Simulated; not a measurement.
# ZnSnN2 (Pna2_1): G0W0 levels on several kinds of atomic data

Wanted: the error that frozen cores and pseudisation leave in GW for ZnSnN2 (Pna2_1).

Calculated with an electronic-structure code; G0W0 on PBE, plane waves, several kinds of atomic data.

## (1) The structure

The structure is orthorhombic, space group Pna2_1 (No. 33). The conventional cell has a = 5.854 Å, b = 6.737 Å, c = 5.481 Å, α = 90.00°, β = 90.00°, γ = 90.00°. Zn has 4 N at 2.05 to 2.07 Å nearest. Nearest to Sn lie 4 N at 2.06 to 2.08 Å. Nearest to N lie 2 Zn at 2.05 to 2.07 Å and 2 Sn at 2.07 to 2.08 Å. Nearest to N lie 2 Zn at 2.05 Å and 2 Sn at 2.06 to 2.07 Å. Farther neighbours and most contacts between anions are not listed.

As a file:

```cif
data_structure
_symmetry_space_group_name_H-M 'P 1'
_symmetry_Int_Tables_number 1
_cell_length_a 5.8543
_cell_length_b 6.7375
_cell_length_c 5.4806
_cell_angle_alpha 90.000
_cell_angle_beta 90.000
_cell_angle_gamma 90.000
_cell_volume 216.17
loop_
_atom_site_label
_atom_site_type_symbol
_atom_site_fract_x
_atom_site_fract_y
_atom_site_fract_z
_atom_site_occupancy
Zn1 Zn 0.58306 0.87495 0.99881 1
Zn2 Zn 0.41694 0.12505 0.49881 1
Zn3 Zn 0.91694 0.37495 0.49881 1
Zn4 Zn 0.08306 0.62505 0.99881 1
Sn5 Sn 0.58840 0.37506 0.99927 1
Sn6 Sn 0.41160 0.62494 0.49927 1
Sn7 Sn 0.91160 0.87506 0.49927 1
Sn8 Sn 0.08840 0.12494 0.99927 1
N9 N 0.58240 0.37437 0.37835 1
N10 N 0.41760 0.62563 0.87835 1
N11 N 0.91760 0.87437 0.87835 1
N12 N 0.08240 0.12563 0.37835 1
N13 N 0.57972 0.87579 0.37356 1
N14 N 0.42028 0.12421 0.87356 1
N15 N 0.92028 0.37579 0.87356 1
N16 N 0.07972 0.62421 0.37356 1
```

The cell and positions are those that the Materials Project relaxed with its own functionals (PBE, PBE+U or r2SCAN), kept fixed.

## (2) PAW set soft_1 data

G0W0 replaces the xc potential by the self-energy, built once from these orbitals. Only a window of levels is corrected, while the sums run over the empty bands that the input names. This step takes PAW set soft_1 files.

This step: G0W0 on PBE, plane waves, PAW; PAW set soft_1.

input.yaml

```yaml
crystal:
  lattice:
    - [5.8542731, 0.0, 0.0]
    - [0.0, 6.7374542, 0.0]
    - [0.0, 0.0, 5.48058331]
  atoms:
    - { symbol: Zn, position: [0.58306262, 0.87494525, 0.99881237] }
    - { symbol: Zn, position: [0.41693738, 0.12505475, 0.49881237] }
    - { symbol: Zn, position: [0.91693738, 0.37494525, 0.49881237] }
    - { symbol: Zn, position: [0.08306262, 0.62505475, 0.99881237] }
    - { symbol: Sn, position: [0.58840042, 0.37506264, 0.9992746] }
    - { symbol: Sn, position: [0.41159958, 0.62493736, 0.4992746] }
    - { symbol: Sn, position: [0.91159958, 0.87506264, 0.4992746] }
    - { symbol: Sn, position: [0.08840042, 0.12493736, 0.9992746] }
    - { symbol: "N", position: [0.58239595, 0.37436694, 0.37835473] }
    - { symbol: "N", position: [0.41760405, 0.62563306, 0.87835473] }
    - { symbol: "N", position: [0.91760405, 0.87436694, 0.87835473] }
    - { symbol: "N", position: [0.08239595, 0.12563306, 0.37835473] }
    - { symbol: "N", position: [0.57971582, 0.87578583, 0.37355931] }
    - { symbol: "N", position: [0.42028418, 0.12421417, 0.87355931] }
    - { symbol: "N", position: [0.92028418, 0.37578583, 0.87355931] }
    - { symbol: "N", position: [0.07971582, 0.62421417, 0.37355931] }
kpoints:
  mp_grid: { grid: [2, 2, 2] }
hamiltonian:
  xc: pbe
  pseudopotentials: { kind: paw, paw: { folder: soft_1 } }
scf:
  occupations: { method: fixed }
gw:
  n_empty_bands: 901
  ecut_chi: 150.0
  qp_bands: [v6, c3]
  qp_kpoints: [[0, 0, 0]]
  screening: { model: contour_deformation }
```

On the command line:

```console
$ dft run input.yaml --threads 2 --pin off --max-ram 92160MiB --backend cuda --events-out ev --progress --plain --runs-dir out --devices 1 --max-vram 13GiB
```

Numbers of over 12 decimals in the logs are rounded to 6 here.

The log of the run:

```text
GPUs: using 1 of 1 available (devices: 1).
Engine: dft, x86_64-unknown-linux-gnu
Pseudopotentials: kind: paw
Pseudopotential: Zn, paw, valence charge 12, recommended cutoff 420 eV (normal), soft_1/Zn.paw
Pseudopotential: Sn, paw, valence charge 14, recommended cutoff 420 eV (normal), soft_1/Sn.paw
Pseudopotential: N, paw, valence charge 5, recommended cutoff 420 eV (normal), soft_1/N.paw
Functional definition: PBE
  parameter kappa = 0.804
  parameter beta = 0.066725
  exchange = pbe_x(kappa = kappa, mu = beta*pi^2/3)
  correlation = pbe_c(beta = beta)
device memory: the entry about to start is reckoned to put 3.0 GiB on a device that reports 57.5 GiB free (of which the cap on the GPU budget leaves the run 13.0 GiB)
GPU FFT provider: cuFFT
GPU libraries: cuBLAS 13.8.2, cuFFT 12.4.0, cuSOLVER 12.3.4
Crystal: 16 atoms, lattice volume = 216.170 Å³
Basis set: ecut = 420 eV, 4231 PW (Γ)
Bands: 88, of which v1, the nominal top of the filled ones, is band 72 counted from 1 (71 counted from 0)
Symmetry: 4 space group operations
Space group: Pna21 (ITA 33), of the structure as read, at distance tolerance 6.0e-5 Å
k-points: 8
Non-local potential: Zn, projectors of the file, l = 0: 2, l = 1: 2, l = 2: 3, l = 3: 1
Non-local potential: Sn, projectors of the file, l = 0: 2, l = 1: 2, l = 2: 2, l = 3: 1
Non-local potential: N, projectors of the file, l = 0: 2, l = 1: 2, l = 2: 1
PAW form: soft (Blöchl's): semilocal exchange-correlation on the pseudo side does not see the compensation charge
PAW one-centre angular grid: Zn, 590 points (default); XC on 64 Gauss nodes
PAW one-centre angular grid: Sn, 590 points (default); XC on 64 Gauss nodes
PAW one-centre angular grid: N, 110 points (default); XC on 64 Gauss nodes
Initial density: superposition of atomic densities (chi_scale 0.1, normalization cell, long waves kept (reshape's long-wave potential 0.01 eV rms))
Initial wavefunctions: pseudopotential atomic-orbital guess
GPU buffer pool allocated for 76800 grid points (all kernels)
GPU transforms: local potential and band sums: pruned to the plane-wave sphere, on 40×45×40
Functional: x = pbe(κ = 0.804, μ = 0.219515), c = pbe(β = 0.066725)
SCF iter   1: F=—  HF=-40449.230770 eV  |F-HF|=—  |Δ(HF+E_count)|=         —  Δρ=8.78e-2  dr2=1.99e1  ethr=3.10e-3  ⟨swp⟩=4.5  Hψ=2674  notcnv=0  defer=102
preconditioner: auto → Resta (q_TF=auto, 2.550 Å⁻¹)  ε∞=4.8  [insulator: Δε(μ)=1.084 eV  Ē_g=15.534 eV  n_scr=64 (ndim 8)  ℏωp=30.3 eV  f_vac=0.000  ε∞_Penn≈4.8]
SCF iter   2: F=—  HF=-40444.286905 eV  |F-HF|=—  |Δ(HF+E_count)|=    4.94e0  Δρ=3.27e-2  dr2=1.54e0  ethr=3.10e-3  ⟨swp⟩=3.0  Hψ=1357  notcnv=0  defer=108
SCF iter   3: F=—  HF=-40444.039868 eV  |F-HF|=—  |Δ(HF+E_count)|=   2.47e-1  Δρ=1.75e-2  dr2=5.24e-1  ethr=1.07e-3  ⟨swp⟩=3.0  Hψ=977  notcnv=0  defer=108
SCF iter   4: F=—  HF=-40444.041917 eV  |F-HF|=—  |Δ(HF+E_count)|=   2.05e-3  Δρ=1.08e-2  dr2=1.34e-1  ethr=3.64e-4  ⟨swp⟩=2.0  Hψ=978  notcnv=0  defer=108
SCF iter   5: F=—  HF=-40444.003824 eV  |F-HF|=—  |Δ(HF+E_count)|=   3.81e-2  Δρ=2.35e-3  dr2=9.07e-3  ethr=9.31e-5  ⟨swp⟩=2.0  Hψ=1170  notcnv=0  defer=110
SCF iter   6: F=—  HF=-40444.010771 eV  |F-HF|=—  |Δ(HF+E_count)|=   6.95e-3  Δρ=4.53e-4  dr2=3.75e-4  ethr=6.30e-6  ⟨swp⟩=2.1  Hψ=1060  notcnv=0  defer=110
SCF iter   7: F=—  HF=-40444.011244 eV  |F-HF|=—  |Δ(HF+E_count)|=   4.73e-4  Δρ=2.85e-4  dr2=1.44e-4  ethr=2.61e-7  ⟨swp⟩=2.0  Hψ=1191  notcnv=0  defer=107
SCF iter   8: F=—  HF=-40444.011373 eV  |F-HF|=—  |Δ(HF+E_count)|=   1.30e-4  Δρ=9.48e-5  dr2=1.75e-5  ethr=1.00e-7  ⟨swp⟩=2.0  Hψ=1040  notcnv=0  defer=96
SCF iter   9: F=—  HF=-40444.011379 eV  |F-HF|=—  |Δ(HF+E_count)|=   5.66e-6  Δρ=7.14e-5  dr2=1.20e-5  ethr=1.22e-8  ⟨swp⟩=2.0  Hψ=1042  notcnv=0  defer=78
SCF iter  10: F=—  HF=-40444.011378 eV  |F-HF|=—  |Δ(HF+E_count)|=   1.45e-6  Δρ=1.52e-5  dr2=3.18e-7  ethr=8.36e-9  ⟨swp⟩=2.0  Hψ=798  notcnv=0  defer=78
SCF iter  11: F=-40444.011378 eV  HF=-40444.011378 eV  |F-HF|=1.50e-8  |Δ(HF+E_count)|=   3.57e-7  Δρ=3.38e-6  dr2=1.88e-8  ethr=6.94e-11  ⟨swp⟩=12.2  Hψ=2995  notcnv=0
SCF 1 converged in 11 iterations: F = -40444.011378 eV  dr2 = 1.88e-8
[...]
device memory: the entry about to start is reckoned to put 3.7 GiB (of the 3.8 GiB reckoned in all, the device holds 0.1 GiB already) on a device that reports 57.4 GiB free (of which the cap on the GPU budget leaves the run 12.9 GiB)
NSCF: frozen V_eff on 8 k-points
[...]
device memory: the entry about to start is reckoned to put 5.6 GiB on a device that reports 57.5 GiB free (of which the cap on the GPU budget leaves the run 13.0 GiB)
NSCF: frozen V_eff on 8 k-points
G₀W₀ screening: q 1/8
[... further progress lines ...]
SCF converged after 11 iterations
Free energy (F): -40444.011378 eV
Harris-Foulkes:  -40444.011378 eV  (|F-HF|=1.50e-8)
Internal energy: -40444.011378 eV  (E = F + TS)
E sigma→0 (E₀):  -40444.011378 eV
Fermi energy:    9.822222 eV
--- Per-component energies (eV) ---
  E_band       = -0.301119
  E_kinetic    = 2284.990651
  E_local      = -12747.386280  (includes V_loc(G=0)·N_el)
  E_nonlocal   = 4152.567341
  E_hartree    = 5293.082478
  E_xc         = -1287.051217
  E_vxc        = -1121.395819  (∫ρ·V_xc dr)
  E_paw        = -26106.338726  (= ΣΔE_a)
  E_vpaw       = -3155.243435  (= ΣTr[D̂ρ^β])
  E_aug_tail   = 0.007052  (compensation charges beyond the density's cutoff)
  E_ewald      = -12033.882677
  E_smearing   = -0.000000  (= −TS)
  E_closure    = 0.000000  (closes the sum)
  Σ components = -40444.011378   (vs F -40444.011378, Δ=0.00e0)
--- Band table (eV; the first three rows and the last of 8) ---
  k-point 0: bands = [... 68 lower, 9.0420, 9.7442, 9.7837, 9.8222, 10.0184, 12.6149, 13.5027, 14.1126, ... 12 higher]
  k-point 1: bands = [... 68 lower, 9.3442, 9.3442, 9.3767, 9.3767, 12.3662, 12.3662, 13.2092, 13.2092, ... 12 higher]
  k-point 2: bands = [... 68 lower, 9.2434, 9.2434, 9.4091, 9.4091, 12.1356, 12.1356, 14.4273, 14.4273, ... 12 higher]
  k-point 7: bands = [... 68 lower, 8.4765, 8.4765, 8.6666, 8.6666, 13.4884, 13.4884, 13.5177, 13.5177, ... 12 higher]
--- G₀W₀: contour deformation, 8 samples at zero and on the imaginary axis and 1 off it, 8 q-points, 901 empty bands' worth ---
  eigenvalues of the whole cell's RPA ε∞ on this k-mesh (on a slab, of 1 + 4πα/V) = 541.3835, 727.9972, 1156.1930; static W/v taken at q = 0 is 0.001305
  bands read: the sum over 973 bands ends inside a degenerate multiplet in 7 slots, whose members it reads at an even weight; the widest, k=5: bands 973 to 976 (counted from 1) at 1/4 each
    ik  band        ε_KS         Σx   Σc(E_QP)       V_xc       Z   E_QP_lin       E_QP  E_QP is
     0    67      8.9429   -24.9107     3.9112   -20.5419  0.7068     8.4776     8.4854  root
     0    68      8.9498   -25.2834     3.9736   -20.8336  0.7075     8.4652     8.4736  root
     0    69      9.0420   -25.6174     4.1223   -20.9907  0.7065     8.5278     8.5377  root
     0    70      9.7442   -25.3072     3.5317   -21.4166  0.7110     9.3811     9.3854  root
     0    71      9.7837   -25.8560     3.6311   -21.8521  0.7110     9.4063     9.4110  root
     0    72      9.8222   -25.7375     3.5637   -21.8120  0.7114     9.4562     9.4605  root
     0    73     10.0184   -11.4887    -3.6768   -15.3160  0.7444    10.1697    10.1690  root
     0    74     12.6149   -10.6754    -4.6142   -15.5838  0.7471    12.9116    12.9091  root
     0    75     13.5027   -11.4241    -4.8148   -16.6426  0.7299    13.9119    13.9064  root
```

Elapsed: 67 s, on 1 × NVIDIA H100 80GB HBM3 (shared by 6 runs) with 2 threads of AMD EPYC 7R13 (Zen 3), shared host; peak memory 2.1 GiB.

In the SCF lines HF is the Harris–Foulkes energy and dr2 the Hartree energy of the density residual, in eV; the loop may stop once dr2 is under the threshold and the program's other checks hold. Hψ counts applications of the Hamiltonian.

This step gave:

- bands summed: 973
- RPA ε∞ on this mesh (eigenvalues): 541.4, 728.0, 1156
- plane waves in the screening matrix: 905
- q-points in the mesh: 8
- least direct G0W0 gap on the computed points: 0.7085 eV

## (3) Hard PAW data

This step: G0W0 on PBE, plane waves, PAW.

input.yaml, as its differences from that of step 2:

```diff
@@ -26,3 +26,3 @@
   xc: pbe
-  pseudopotentials: { kind: paw, paw: { folder: soft_1 } }
+  pseudopotentials: { kind: paw, source: dft }
 scf:
```

The log of the run:

```text
GPUs: using 1 of 1 available (devices: 1).
[...]
GPU FFT provider: cuFFT
GPU libraries: cuBLAS 13.8.2, cuFFT 12.4.0, cuSOLVER 12.3.4
Crystal: 16 atoms, lattice volume = 216.170 Å³
Basis set: ecut = 870 eV, 12571 PW (Γ)
Bands: 125, of which v1, the nominal top of the filled ones, is band 104 counted from 1 (103 counted from 0)
[... 1 set-up line left out ...]
[...]
k-points: 8
[...]
GPU buffer pool allocated for 233280 grid points (all kernels)
[...]
SCF iter   1: F=—  HF=-71910.244884 eV  |F-HF|=—  |Δ(HF+E_count)|=         —  Δρ=9.95e-2  dr2=2.25e1  ethr=3.10e-3  ⟨swp⟩=4.8  Hψ=2912  notcnv=0  defer=146
[...]
SCF iter  11: F=-71904.383785 eV  HF=-71904.383785 eV  |F-HF|=6.15e-8  |Δ(HF+E_count)|=   3.03e-7  Δρ=7.10e-6  dr2=8.40e-8  ethr=4.81e-11  ⟨swp⟩=10.1  Hψ=4076  notcnv=0
SCF 1 converged in 11 iterations: F = -71904.383785 eV  dr2 = 8.40e-8
[...]
NSCF: frozen V_eff on 8 k-points
[...]
G₀W₀ screening: q 1/8
[... further progress lines ...]
SCF converged after 11 iterations
Free energy (F): -71904.383785 eV
[...]
Internal energy: -71904.383785 eV  (E = F + TS)
E sigma→0 (E₀):  -71904.383785 eV
Fermi energy:    11.655066 eV
[...]
--- Band table (eV; the first three rows and the last of 8) ---
  k-point 0: bands = [... 100 lower, 10.8765, 11.5776, 11.6163, 11.6551, 11.8641, 14.4574, 15.3444, 15.9495, ... 17 higher]
  k-point 1: bands = [... 100 lower, 11.1776, 11.1776, 11.2102, 11.2102, 14.2093, 14.2093, 15.0495, 15.0495, ... 17 higher]
  k-point 2: bands = [... 100 lower, 11.0765, 11.0765, 11.2432, 11.2432, 13.9782, 13.9782, 16.2677, 16.2677, ... 17 higher]
  k-point 7: bands = [... 100 lower, 10.3119, 10.3119, 10.5020, 10.5020, 15.3292, 15.3292, 15.3582, 15.3582, ... 17 higher]
[...]
0    99     10.7775   -24.9087     3.9193   -20.5435  0.7062    10.3238    10.3316  root
     0   100     10.7839   -25.2808     3.9836   -20.8339  0.7067    10.3125    10.3206  root
     0   101     10.8765   -25.6158     4.1341   -20.9914  0.7061    10.3764    10.3862  root
     0   102     11.5776   -25.3192     3.5482   -21.4237  0.7100    11.2262    11.2303  root
     0   103     11.6163   -25.8456     3.6436   -21.8436  0.7102    11.2535    11.2579  root
     0   104     11.6551   -25.7299     3.5763   -21.8055  0.7106    11.3029    11.3069  root
     0   105     11.8641   -11.4444    -3.6993   -15.2900  0.7433    12.0111    12.0104  root
     0   106     14.4574   -10.6583    -4.6210   -15.5738  0.7459    14.7545    14.7519  root
     0   107     15.3444   -11.4097    -4.8246   -16.6386  0.7284    15.7545    15.7486  root
```

Run time: 1.9 min. Hardware: 1 × NVIDIA H100 80GB HBM3 (shared by 6 runs) with 2 threads; peak memory 3.8 GiB; 3.3 min of CPU time.

Numbers from this step:

```
bands summed                                 : 1005
RPA ε∞ on this mesh (eigenvalues)            : 478.8, 626.7, 970.6
plane waves in the screening matrix          : 905
q-points in the mesh                         : 8
least direct G0W0 gap on the computed points : 0.7035 eV
```

## (4) Norm-conserving data

This step: G0W0 on PBE, plane waves, norm-conserving pseudopotentials.

input.yaml, as its differences from that of step 3:

```diff
@@ -26,3 +26,3 @@
   xc: pbe
-  pseudopotentials: { kind: paw, source: dft }
+  pseudopotentials: { kind: nc }
 scf:
```

The log of the run:

```text
GPUs: using 1 of 1 available (devices: 1).
[...]
GPU FFT provider: cuFFT
GPU libraries: cuBLAS 13.8.2, cuFFT 12.4.0, cuSOLVER 12.3.4
Crystal: 16 atoms, lattice volume = 216.170 Å³
Basis set: ecut = 1240 eV, 21389 PW (Γ)
Bands: 106, of which v1, the nominal top of the filled ones, is band 88 counted from 1 (87 counted from 0)
[... 1 set-up line left out ...]
[...]
k-points: 8
[...]
0    86     10.9130   -25.3030     3.5414   -21.4074  0.7104    10.5545    10.5588  root
     0    87     10.9509   -25.8271     3.6356   -21.8250  0.7105    10.5798    10.5844  root
     0    88     10.9897   -25.7087     3.5679   -21.7851  0.7109    10.6299    10.6341  root
     0    89     11.1955   -11.4582    -3.6975   -15.3021  0.7438    11.3425    11.3419  root
     0    90     13.7882   -10.6634    -4.6238   -15.5821  0.7465    14.0857    14.0831  root
     0    91     14.6752   -11.4160    -4.8227   -16.6462  0.7288    15.0887    15.0827  root
[key lines of the parts left out:]
SCF converged after 11 iterations
Free energy (F): -33936.940013 eV
Fermi energy:    10.989743 eV
```

It took 94 s on 1 × NVIDIA H100 80GB HBM3 (shared by 6 runs) with 2 threads; peak memory 5.1 GiB.

This step gave:

* bands summed: 989
* RPA ε∞ on this mesh (eigenvalues): 499.2, 651.3, 1017
* plane waves in the screening matrix: 905
* least direct G0W0 gap on the computed points: 0.7078 eV

## (5) The levels at Γ

PBE levels at Γ, in eV from the top filled level at Γ, which need not be the valence top:

| band | PAW set soft_1 | hard PAW | norm-conserving |
| --- | --- | --- | --- |
| v6 | -0.879 | -0.878 | -0.876 |
| v5 | -0.872 | -0.871 | -0.870 |
| v4 | -0.780 | -0.779 | -0.778 |
| v3 | -0.078 | -0.077 | -0.077 |
| v2 | -0.039 | -0.039 | -0.039 |
| v1 | 0.000 | 0.000 | 0.000 |
| c1 | 0.196 | 0.209 | 0.206 |
| c2 | 2.793 | 2.802 | 2.799 |
| c3 | 3.681 | 3.689 | 3.686 |

G0W0 levels at Γ, in eV from the top filled level at Γ, which need not be the valence top:

```csv
band,PAW set soft_1,hard PAW,norm-conserving
v6,-0.975,-0.975,-0.970
v5,-0.987,-0.986,-0.981
v4,-0.923,-0.921,-0.915
v3,-0.075,-0.077,-0.075
v2,-0.050,-0.049,-0.050
v1,0.000,0.000,0.000
c1,0.709,0.704,0.708
c2,3.449,3.445,3.449
c3,4.446,4.442,4.449
```

Times are wall times on 1 × NVIDIA H100 80GB HBM3 (shared by 6 runs) with 2 threads of AMD EPYC 7R13 (Zen 3), shared host, good to a factor of about two.

| data | cutoff (eV) | plane waves | electrons | time | host memory (GiB) |
| --- | --- | --- | --- | --- | --- |
| PAW set soft_1 | 420 | 4231 | 144.0 | 67 s | 2.1 |
| hard PAW | 870 | 12571 | 208.0 | 1.9 min | 3.8 |
| norm-conserving | 1240 | 21389 | 176.0 | 94 s | 5.1 |

## (6) Results

| Quantity | Value |
| --- | --- |
| PAW set soft_1 | direct gap at Γ 0.71 eV (start 0.20 eV) |
| hard PAW | direct gap at Γ 0.70 eV (start 0.21 eV) |
| norm-conserving | direct gap at Γ 0.71 eV (start 0.21 eV) |
| settings | 2×2×2 mesh, 901 empty bands, screening to 150 eV |

What this shows: Against the hard PAW run, the direct G0W0 gap at Γ differs by +0.01 eV (PAW set soft_1) and +0.004 eV (norm-conserving), and the starting gap by −0.01 and −0.003 eV. The largest difference in any level is +0.01 eV, for c3 on norm-conserving data. All runs share mesh, empty bands and screening cutoff, which are modest; harder data converge more slowly in bands, so part of the differences is basis error. On this mesh the RPA ε∞ passes 90, more than nearly any semiconductor shows; a coarse mesh does this where one point with a narrow direct gap carries much weight. The screening is then too strong, and the G0W0 gap should not be taken as the material's. A d shell, filled or nearly so, lies near the gap. One-shot GW converges very slowly in bands there, not always from below, and on a semilocal start the gap tends to come out low; starts rich in exact exchange can overshoot instead. The many-body steps are scalar-relativistic: spin-orbit coupling is not in them.

[Paths, hosts, dates, memory and timing lines, banners, echoed tables and standing remarks are left out of the program output.]

[Logs are printed without paths, hosts, clocks, repeated set-up lines and the standing remarks that a program may print on its own settings, such as how far it seeks lower states.]

[Runs of the session that timed out or met a known fault of the program may be left out.]

[Cells called generated may have been cut or substituted from an entry of the Crystallography Open Database or the Materials Project.]

[Hosts, paths, dates, database ids (printed as entryN), source tags and the programs' standing remarks are cut or masked in the printed files.]
